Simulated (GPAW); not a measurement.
An input for GPAW 26.7.0 (Diamond (Fd-3m, 2 atoms a cell)):

```python
import json
import numpy as np
from gpaw.mpi import world
from gpaw.response.g0w0 import G0W0

gw = G0W0('full.gpw',
    filename='gw',
    kpts=[0, 12],
    bands=(2, 6),
    ecut=175,
    nbands=59,
    integrate_gamma='WS',
    ppa=True)
gw.calculate()
res = {mode: {k: v for k, v in r.items() if k != 'sigma_eskwn'}
       for mode, r in gw.all_results.items()}

if world.rank == 0:
    with open('result.json', 'w') as f:
        json.dump(res, f, default=lambda x: x.tolist())
```

```sh
mpirun -n 4 gpaw python run.py
```

The stored states that it reads are on a 8×8×8 mesh. Symmetry: Fd-3m, No. 227, cubic system. Conventional cell: a = 3.567 Å, b = 3.567 Å, c = 3.567 Å, α = 90.00°, β = 90.00°, γ = 90.00°. C has 4 C at 1.54 Å nearest.

**Question.** Estimate wall time and host memory on 4 MPI ranks of Arm Neoverse V1, shared host.

It took 48 s; on shared hardware allow 24 s to 96 s. Peak host memory was 0.8 GiB.

The screening grows as filled bands × empty bands × pairs of k points, times the square of the screening basis for the matrix.

[Paths, hosts, dates, memory and timing lines, banners, echoed tables and standing remarks are left out of the program output.]

[Logs are printed without paths, hosts, clocks, repeated set-up lines and the standing remarks that a program may print on its own settings, such as how far it seeks lower states.]

[Runs of the session that timed out or met a known fault of the program may be left out.]

[Hosts, paths, dates, database ids (printed as entryN), source tags and the programs' standing remarks are cut or masked in the printed files.]
